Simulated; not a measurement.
## 7Li NMR of paramagnetic Li2VSiO5

Aim: the shifts that the unpaired electrons of V give to the NMR lines of 7Li, 29Si and 17O in Li2VSiO5 at 320 K.

Main program and level: unnamed code; DFT, PBEsol+U, plane-wave PAW, default files (PAW set soft_2), collinear spin, scalar-relativistic.

## 1. The starting structure

The structure is tetragonal, space group P4/nmm (No. 129). Conventional cell: a = 6.355 Å, b = 6.355 Å, c = 4.449 Å, α = 90.00°, β = 90.00°, γ = 90.00°. Nearest to V lie 5 O at 1.64 to 1.96 Å. Si has 4 O at 1.64 Å nearest. Nearest to O lie 1 V at 1.64 Å and 4 Li at 2.44 Å. Nearest to O lie 1 Si at 1.64 Å and 1 V at 1.96 Å and 2 Li at 2.04 Å. Nearest to Li lie 6 O at 2.04 to 2.44 Å. Farther neighbours and most contacts between anions are not listed.

The cell is an entry of the Crystallography Open Database; it need not be the form that is stable at ambient conditions. The atoms were relaxed beforehand at this level of theory at fixed cell, with all moments parallel.

## 2. All moments parallel

The hyperfine field is read from the state with all V moments parallel, which stands for the saturated paramagnet. A Hubbard U holds the open shell closer to the ion than the plain functional does, which changes how much spin reaches the ligands.

input.yaml reads:

```yaml
crystal:
  lattice:
    - [6.355, 0.0, 0.0]
    - [0.0, 6.355, 0.0]
    - [0.0, 0.0, 4.449]
  atoms:
    - { symbol: V, position: [0.0, 0.5, 0.9163592474], spin: 1.0 }
    - { symbol: V, position: [0.5, 0.0, 0.0836407526], spin: 1.0 }
    - { symbol: Si, position: [0.5, 0.5, 0.0] }
    - { symbol: Si, position: [0.0, 0.0, 0.0] }
    - { symbol: O, position: [0.0, 0.5, 0.2856546961] }
    - { symbol: O, position: [0.5, 0.0, 0.7143453039] }
    - { symbol: O, position: [0.0, 0.7930109354, 0.7804955896] }
    - { symbol: O, position: [0.7069890646, 0.5, 0.7804955896] }
    - { symbol: O, position: [0.0, 0.2069890646, 0.7804955896] }
    - { symbol: O, position: [0.2930109354, 0.5, 0.7804955896] }
    - { symbol: O, position: [0.5, 0.7069890646, 0.2195044104] }
    - { symbol: O, position: [0.2069890646, 0.0, 0.2195044104] }
    - { symbol: O, position: [0.5, 0.2930109354, 0.2195044104] }
    - { symbol: O, position: [0.7930109354, 0.0, 0.2195044104] }
    - { symbol: Li, position: [0.25, 0.75, 0.5] }
    - { symbol: Li, position: [0.25, 0.25, 0.5] }
    - { symbol: Li, position: [0.75, 0.25, 0.5] }
    - { symbol: Li, position: [0.75, 0.75, 0.5] }
magnetization:
  spin_polarized: true
kpoints:
  mp_grid: { grid: [4, 4, 5] }
scf:
  lower_state_search: "off"
  occupations: { method: fermi_dirac, width: 0.02 }
hamiltonian:
  xc: pbesol
  hubbard: [{ species: V, l: d, u_eff: 3.25 }]
output:
  efg:
    contact_densities: true
    quadrupole_moments_barn: { V: -0.052, O: -0.02558, Li: -0.0401 }
  forces: false
  write_density: true
  write_potential: true
  elf: true
  volumetric_format: npy
```

Command:

```
> dft run input.yaml --threads 4 --pin off --max-ram 16384MiB --backend cpu --events-out ev --progress --plain --runs-dir out
```

Numbers of over 12 decimals in the logs are rounded to 6 here.

Output:

```text
[a pick of lines, long numbers rounded; other set-up, energy and force rows are left out]
Functional definition: PBEsol
Crystal: 18 atoms, lattice volume = 179.677 Å³
Basis set: ecut = 420 eV, 3499 PW (Γ)
Symmetry: 16 space group operations
Magnetic group: BNS 129.411 (UNI 1071), of the structure as read, at distance tolerance 5.6e-5 Å
k-points: 18 of 80
Functional: x = pbesol(κ = 0.804, μ = 0.123457), c = pbesol(β = 0.046)
SCF iter   1: F=—  HF=-13452.814614 eV  |F-HF|=—  |Δ(HF+E_count)|=         —  Δρ=7.53e-2 (↑7.53e-2 ↓5.20e-2)  dr2=3.64e1  dr2_m=6.64e-1  M=2.000 μB ∫|m|=3.311 μB  β_m=1.00  ethr=3.10e-3  ⟨swp⟩=5.9  Hψ=9718  notcnv=0  defer=70
preconditioner: auto → Resta (q_TF=auto, 2.499 Å⁻¹)  ε∞=4.8  [insulator: Δε(μ)=0.838 eV  Ē_g=12.923 eV  σ=0.020 eV  W_gap=1.00  n_scr=46 (ndim 8)  ℏωp=25.1 eV  f_vac=0.000  D(μ)=0.00/eV (n_scr^D=0)  ε∞_Penn≈4.8]
SCF iter   2: F=—  HF=-13449.081732 eV  |F-HF|=—  |Δ(HF+E_count)|=    3.73e0  Δρ=3.66e-2 (↑3.66e-2 ↓2.99e-2)  dr2=7.44e0  dr2_m=6.84e-2  M=2.000 μB ∫|m|=2.844 μB  β_m=0.30  ethr=3.10e-3  ⟨swp⟩=3.0  Hψ=5556  notcnv=0  defer=352
SCF iter   3: F=—  HF=-13448.421041 eV  |F-HF|=—  |Δ(HF+E_count)|=   6.61e-1  Δρ=1.97e-2 (↑1.97e-2 ↓1.77e-2)  dr2=2.43e0  dr2_m=2.34e-2  M=2.000 μB ∫|m|=2.912 μB  β_m=0.30  ethr=3.10e-3  ⟨swp⟩=2.0  Hψ=3963  notcnv=0  defer=352
SCF iter   4: F=—  HF=-13448.250927 eV  |F-HF|=—  |Δ(HF+E_count)|=   1.70e-1  Δρ=1.10e-2 (↑1.05e-2 ↓1.10e-2)  dr2=4.37e-1  dr2_m=1.49e-2  M=2.000 μB ∫|m|=2.864 μB  β_m=0.30  ethr=2.29e-3  ⟨swp⟩=2.2  Hψ=4194  notcnv=0  defer=363
SCF iter   5: F=—  HF=-13448.414189 eV  |F-HF|=—  |Δ(HF+E_count)|=   1.63e-1  Δρ=9.64e-3 (↑9.64e-3 ↓4.45e-3)  dr2=3.87e-1  dr2_m=1.96e-2  M=2.000 μB ∫|m|=2.732 μB  β_m=0.30  ethr=4.12e-4  ⟨swp⟩=2.1  Hψ=3779  notcnv=0  defer=381
SCF iter   6: F=—  HF=-13448.443311 eV  |F-HF|=—  |Δ(HF+E_count)|=   2.91e-2  Δρ=3.85e-3 (↑3.85e-3 ↓2.20e-3)  dr2=4.09e-2  dr2_m=8.83e-3  M=2.000 μB ∫|m|=2.728 μB  β_m=1.00  ethr=3.65e-4  ⟨swp⟩=2.0  Hψ=3177  notcnv=0  defer=380
SCF iter   7: F=—  HF=-13448.491985 eV  |F-HF|=—  |Δ(HF+E_count)|=   4.87e-2  Δρ=3.26e-3 (↑3.22e-3 ↓3.26e-3)  dr2=8.66e-2  dr2_m=5.92e-5  M=2.000 μB ∫|m|=2.718 μB  β_m=1.00  ethr=3.86e-5  ⟨swp⟩=3.0  Hψ=4685  notcnv=0  defer=386
SCF iter   8: F=—  HF=-13448.495824 eV  |F-HF|=—  |Δ(HF+E_count)|=   3.84e-3  Δρ=9.37e-4 (↑4.00e-4 ↓9.37e-4)  dr2=2.19e-3  dr2_m=3.08e-4  M=2.000 μB ∫|m|=2.673 μB  β_m=0.30  ethr=3.86e-5  ⟨swp⟩=2.1  Hψ=3493  notcnv=0  defer=398
SCF iter   9: F=—  HF=-13448.505124 eV  |F-HF|=—  |Δ(HF+E_count)|=   9.30e-3  Δρ=5.67e-4 (↑5.67e-4 ↓5.64e-4)  dr2=5.68e-5  dr2_m=5.02e-4  M=2.000 μB ∫|m|=2.651 μB  β_m=0.30  ethr=2.07e-6  ⟨swp⟩=2.0  Hψ=4150  notcnv=0  defer=402
SCF iter  10: F=—  HF=-13448.509960 eV  |F-HF|=—  |Δ(HF+E_count)|=   4.84e-3  Δρ=6.90e-4 (↑6.90e-4 ↓4.58e-4)  dr2=1.31e-4  dr2_m=5.34e-4  M=2.000 μB ∫|m|=2.634 μB  β_m=0.30  ethr=5.36e-8  ⟨swp⟩=2.0  Hψ=4110  notcnv=0  defer=402
[...]
SCF iter  12: F=—  HF=-13448.513988 eV  |F-HF|=—  |Δ(HF+E_count)|=   1.43e-3  Δρ=6.16e-4 (↑6.16e-4 ↓4.03e-4)  dr2=1.23e-4  dr2_m=4.26e-4  M=2.000 μB ∫|m|=2.609 μB  β_m=0.30  ethr=8.63e-9  ⟨swp⟩=2.1  Hψ=4026  notcnv=0  defer=402
SCF iter  13: F=—  HF=-13448.514776 eV  |F-HF|=—  |Δ(HF+E_count)|=   7.88e-4  Δρ=4.53e-4 (↑4.49e-4 ↓4.53e-4)  dr2=6.49e-7  dr2_m=3.35e-4  M=2.000 μB ∫|m|=2.600 μB  β_m=0.30  ethr=8.63e-9  ⟨swp⟩=2.4  Hψ=4265  notcnv=0  defer=402
SCF iter  14: F=—  HF=-13448.515232 eV  |F-HF|=—  |Δ(HF+E_count)|=   4.55e-4  Δρ=4.27e-4 (↑4.27e-4 ↓3.86e-4)  dr2=5.22e-6  dr2_m=2.72e-4  M=2.000 μB ∫|m|=2.592 μB  β_m=0.30  ethr=6.13e-10  ⟨swp⟩=3.0  Hψ=4538  notcnv=0  defer=402
SCF iter  15: F=—  HF=-13448.515501 eV  |F-HF|=—  |Δ(HF+E_count)|=   2.70e-4  Δρ=3.83e-4 (↑3.26e-4 ↓3.83e-4)  dr2=8.28e-6  dr2_m=2.07e-4  M=2.000 μB ∫|m|=2.585 μB  β_m=0.30  ethr=6.13e-10  ⟨swp⟩=3.0  Hψ=4498  notcnv=0  defer=402
SCF iter  16: F=—  HF=-13448.515663 eV  |F-HF|=—  |Δ(HF+E_count)|=   1.61e-4  Δρ=3.33e-4 (↑3.33e-4 ↓2.99e-4)  dr2=2.40e-6  dr2_m=1.64e-4  M=2.000 μB ∫|m|=2.579 μB  β_m=0.55  ethr=6.13e-10  ⟨swp⟩=2.8  Hψ=4321  notcnv=0  defer=402
SCF iter  17: F=—  HF=-13448.515975 eV  |F-HF|=—  |Δ(HF+E_count)|=   3.12e-4  Δρ=3.13e-4 (↑7.89e-5 ↓3.13e-4)  dr2=2.71e-4  dr2_m=2.49e-5  M=2.000 μB ∫|m|=2.561 μB  β_m=0.51  ethr=6.13e-10  ⟨swp⟩=3.5  Hψ=5904  notcnv=0  defer=402
SCF iter  18: F=—  HF=-13448.515957 eV  |F-HF|=—  |Δ(HF+E_count)|=   1.76e-5  Δρ=6.80e-5 (↑6.80e-5 ↓5.34e-5)  dr2=1.13e-6  dr2_m=5.93e-6  M=2.000 μB ∫|m|=2.551 μB  β_m=0.75  ethr=6.13e-10  ⟨swp⟩=3.2  Hψ=5026  notcnv=0  defer=402
SCF iter  19: F=—  HF=-13448.515966 eV  |F-HF|=—  |Δ(HF+E_count)|=   9.15e-6  Δρ=2.16e-5 (↑9.76e-6 ↓2.16e-5)  dr2=1.05e-6  dr2_m=1.47e-7  M=2.000 μB ∫|m|=2.549 μB  β_m=0.71  ethr=6.13e-10  ⟨swp⟩=2.4  Hψ=4172  notcnv=0  defer=402
SCF iter  20: F=—  HF=-13448.515966 eV  |F-HF|=—  |Δ(HF+E_count)|=   3.19e-8  Δρ=8.50e-6 (↑8.50e-6 ↓4.94e-6)  dr2=2.37e-7  dr2_m=1.80e-8  M=2.000 μB ∫|m|=2.549 μB  β_m=0.62  ethr=6.13e-10  ⟨swp⟩=2.0  Hψ=3772  notcnv=0  defer=402
SCF iter  21: F=-13448.515966 eV  HF=-13448.515966 eV  |F-HF|=8.19e-10  |Δ(HF+E_count)|=   4.49e-8  Δρ=2.16e-6 (↑2.16e-6 ↓1.65e-6)  dr2=3.87e-9  dr2_m=5.05e-9  M=2.000 μB ∫|m|=2.549 μB  ethr=9.43e-11  ⟨swp⟩=11.3  Hψ=9967  notcnv=0
[...]
Free energy (F): -13448.515966 eV
Fermi energy:    7.448879 eV
--- PAW observables at the nuclei: V_zz in 10²¹ V/m², potentials from the cell's mean, atoms counted from 1 ---
  atom   1  V  V_zz =   +10.687770   η = 0.0000   by run symmetry: allowed   C_q = -13.4383 MHz
            electrostatic potential = -2686.459959 V   contact ρ = 65848.050987 e/Å³   contact ρ_s (e/Å³): all electrons -1.004704, valence +0.806237
  atom   2  V  V_zz =   +10.687770   η = 0.0000   by run symmetry: allowed   C_q = -13.4383 MHz
            electrostatic potential = -2686.459959 V   contact ρ = 65848.050987 e/Å³   contact ρ_s (e/Å³): all electrons -1.004704, valence +0.806237
  atom   3  Si V_zz =    +0.236722   η = 0.0000   by run symmetry: allowed
            electrostatic potential = -1357.771696 V   contact ρ = 12753.519096 e/Å³   contact ρ_s (e/Å³): all electrons -0.009438, valence -0.007987
  atom   4  Si V_zz =    +0.236722   η = 0.0000   by run symmetry: allowed
            electrostatic potential = -1357.771696 V   contact ρ = 12753.519096 e/Å³   contact ρ_s (e/Å³): all electrons -0.009438, valence -0.007987
  atom   5  O  V_zz =    -0.546157   η = 0.0000   by run symmetry: allowed   C_q = +0.3378 MHz
            electrostatic potential = -620.697738 V   contact ρ = 2146.151333 e/Å³   contact ρ_s (e/Å³): all electrons -0.054806, valence -0.210549
  atom   6  O  V_zz =    -0.546157   η = 0.0000   by run symmetry: allowed   C_q = +0.3378 MHz
            electrostatic potential = -620.697738 V   contact ρ = 2146.151333 e/Å³   contact ρ_s (e/Å³): all electrons -0.054806, valence -0.210549
  atom   7  O  V_zz =    +5.982717   η = 0.7954   by run symmetry: allowed   C_q = -3.7004 MHz
            electrostatic potential = -621.290629 V   contact ρ = 2141.733701 e/Å³   contact ρ_s (e/Å³): all electrons -0.066201, valence -0.064602
  atom   8  O  V_zz =    +5.982717   η = 0.7954   by run symmetry: allowed   C_q = -3.7004 MHz
            electrostatic potential = -621.290629 V   contact ρ = 2141.733701 e/Å³   contact ρ_s (e/Å³): all electrons -0.066201, valence -0.064602
  atom   9  O  V_zz =    +5.982717   η = 0.7954   by run symmetry: allowed   C_q = -3.7004 MHz
            electrostatic potential = -621.290629 V   contact ρ = 2141.733701 e/Å³   contact ρ_s (e/Å³): all electrons -0.066201, valence -0.064602
  atom  10  O  V_zz =    +5.982717   η = 0.7954   by run symmetry: allowed   C_q = -3.7004 MHz
            electrostatic potential = -621.290629 V   contact ρ = 2141.733701 e/Å³   contact ρ_s (e/Å³): all electrons -0.066201, valence -0.064602
  atom  11  O  V_zz =    +5.982717   η = 0.7954   by run symmetry: allowed   C_q = -3.7004 MHz
            electrostatic potential = -621.290629 V   contact ρ = 2141.733701 e/Å³   contact ρ_s (e/Å³): all electrons -0.066201, valence -0.064602
  atom  12  O  V_zz =    +5.982717   η = 0.7954   by run symmetry: allowed   C_q = -3.7004 MHz
            electrostatic potential = -621.290629 V   contact ρ = 2141.733701 e/Å³   contact ρ_s (e/Å³): all electrons -0.066201, valence -0.064602
  atom  13  O  V_zz =    +5.982717   η = 0.7954   by run symmetry: allowed   C_q = -3.7004 MHz
            electrostatic potential = -621.290629 V   contact ρ = 2141.733701 e/Å³   contact ρ_s (e/Å³): all electrons -0.066201, valence -0.064602
  atom  14  O  V_zz =    +5.982717   η = 0.7954   by run symmetry: allowed   C_q = -3.7004 MHz
            electrostatic potential = -621.290629 V   contact ρ = 2141.733701 e/Å³   contact ρ_s (e/Å³): all electrons -0.066201, valence -0.064602
  atom  15  Li V_zz =    +0.262995   η = 0.0327   by run symmetry: allowed   C_q = -0.2550 MHz
            electrostatic potential = -169.498446 V   contact ρ = 92.958658 e/Å³   contact ρ_s (e/Å³): all electrons +0.013749, valence +0.013618
  atom  16  Li V_zz =    +0.262995   η = 0.0327   by run symmetry: allowed   C_q = -0.2550 MHz
            electrostatic potential = -169.498446 V   contact ρ = 92.958658 e/Å³   contact ρ_s (e/Å³): all electrons +0.013749, valence +0.013618
  atom  17  Li V_zz =    +0.262995   η = 0.0327   by run symmetry: allowed   C_q = -0.2550 MHz
            electrostatic potential = -169.498446 V   contact ρ = 92.958658 e/Å³   contact ρ_s (e/Å³): all electrons +0.013749, valence +0.013618
  atom  18  Li V_zz =    +0.262995   η = 0.0327   by run symmetry: allowed   C_q = -0.2550 MHz
            electrostatic potential = -169.498446 V   contact ρ = 92.958658 e/Å³   contact ρ_s (e/Å³): all electrons +0.013749, valence +0.013618
--- Band table (eV; the first three rows and the last of 36) ---
  k-point 0 ↑: bands = ["-58.6551", "-58.6550", "-36.6230", "-36.6168", "-36.6168", "-36.6118", "-33.0606", "-33.0603", "-32.4315", "-32.4315", "-32.4308", "-32.4308", "-13.1196", "-12.6541", "-11.7627", "-11.3522", "-11.3522", "-11.3183", "-11.3183", "-11.1822", "-10.9227", "-10.9128", "-1.2671", "-0.2611", "0.2031", "1.0253", "1.0253", "1.0821", "1.0848", "1.5476", "1.5476", "1.6904", "1.9813", "2.3461", "2.3612",  [...]
  k-point 1 ↑: bands = ["-58.6551", "-58.6550", "-36.6230", "-36.6165", "-36.6165", "-36.6116", "-33.0618", "-33.0615", "-32.4315", "-32.4315", "-32.4306", "-32.4306", "-13.0740", "-12.6042", "-11.7743", "-11.3629", "-11.3629", "-11.3005", "-11.3005", "-11.2463", "-10.9203", "-10.8781", "-1.3504", "-0.2774", "0.1336", "0.8505", "0.8505", "0.9550", "1.0605", "1.2248", "1.2248", "1.7153", "2.1180", "2.2772", "2.3698",  [...]
  k-point 2 ↑: bands = ["-58.6550", "-58.6550", "-36.6231", "-36.6161", "-36.6161", "-36.6111", "-33.0638", "-33.0635", "-32.4316", "-32.4316", "-32.4304", "-32.4304", "-12.9931", "-12.5119", "-11.8100", "-11.3717", "-11.3717", "-11.3613", "-11.2800", "-11.2800", "-10.8782", "-10.8487", "-1.4880", "-0.2999", "0.0481", "0.6263", "0.6263", "0.8208", "0.8607", "0.8607", "1.0264", "1.3193", "1.7085", "2.3974", "2.3974",  [...]
  k-point 17 ↓: bands = ["-57.6259", "-57.6259", "-36.6144", "-36.6144", "-36.6137", "-36.6137", "-32.5911", "-32.5911", "-31.1491", "-31.1491", "-31.1471", "-31.1471", "-12.6061", "-12.6061", "-11.7640", "-11.7640", "-11.4266", "-11.4266", "-11.2099", "-11.2099", "-10.9657", "-10.9657", "-0.8847", "-0.8847", "0.4323", "0.4323", "1.0066", "1.0066", "1.8455", "1.8455", "1.9610", "1.9610", "1.9884", "1.9884", "2.3976", [...]
Occupation matrices written to <dir>
[key lines of the parts left out:]
SCF converged after 21 iterations
Magnetization: 2.0000 μB (54.0000 up, 52.0000 down)
```

Elapsed: 22 s, on 4 threads of Arm Neoverse V1, shared host; peak memory 0.91 GiB.

The cell holds 2.00 μB on 2 V, so S = 0.50. The contact field is B = (2μ₀/3) μB ρ_s, 7.769 T for 1 e/Å³, and A_iso = γB/(2πS) sums over all ions. The valence part leaves out the polarisation of the shells that the files keep in the core (H has none; for Li and Na most or all inner electrons count as valence):

| site | atom | atoms in cell | links to V | field (T) | valence part (T) | A_iso (MHz) |
| --- | --- | --- | --- | --- | --- | --- |
| Li | 15 | 4 | 4 V through links of 94° (4) and 113° (2) | 0.107 | 0.106 | 3.54 |
| Si | 3 | 2 | 4 V through links of 125° (4) | -0.0733 | -0.0621 | 1.24 |
| O(1) | 5 | 2 | bonded to 1 V at 1.64 Å | -0.426 | -1.64 | 4.92 |
| O(2) | 7 | 8 | bonded to 1 V at 1.96 Å | -0.514 | -0.502 | 5.94 |

Spin density in the ac plane at fractional y = 0.000, with atoms of V and Si and O within 0.2 Å of it.

Ten even steps from '_' (-0.1 e/Å³) to '@' (1.1 e/Å³), each cell a mean:
```
________________......______________
____________________________________
____________________________________
____________________________________
____________________________________
____________________________________
____________________________________
____________________________________
____________________________________
______________..::::..______________
______________::##@@==..____________
______________..==**--..____________
```
Columns run along a (6.4 Å), rows up along c (4.4 Å). Atoms in or near the plane, at fractional coordinates: V at (0.50, 0.08), Si at (0.00, 0.00), O at (0.50, 0.71), O at (0.21, 0.22), O at (0.79, 0.22).

(Continued in part 2 of 2.)

[Logs are printed without paths, hosts, clocks, repeated set-up lines and the standing remarks that a program may print on its own settings, such as how far it seeks lower states.]

[Hosts, paths, dates, database ids (printed as entryN), source tags and the programs' standing remarks are cut or masked in the printed files.]
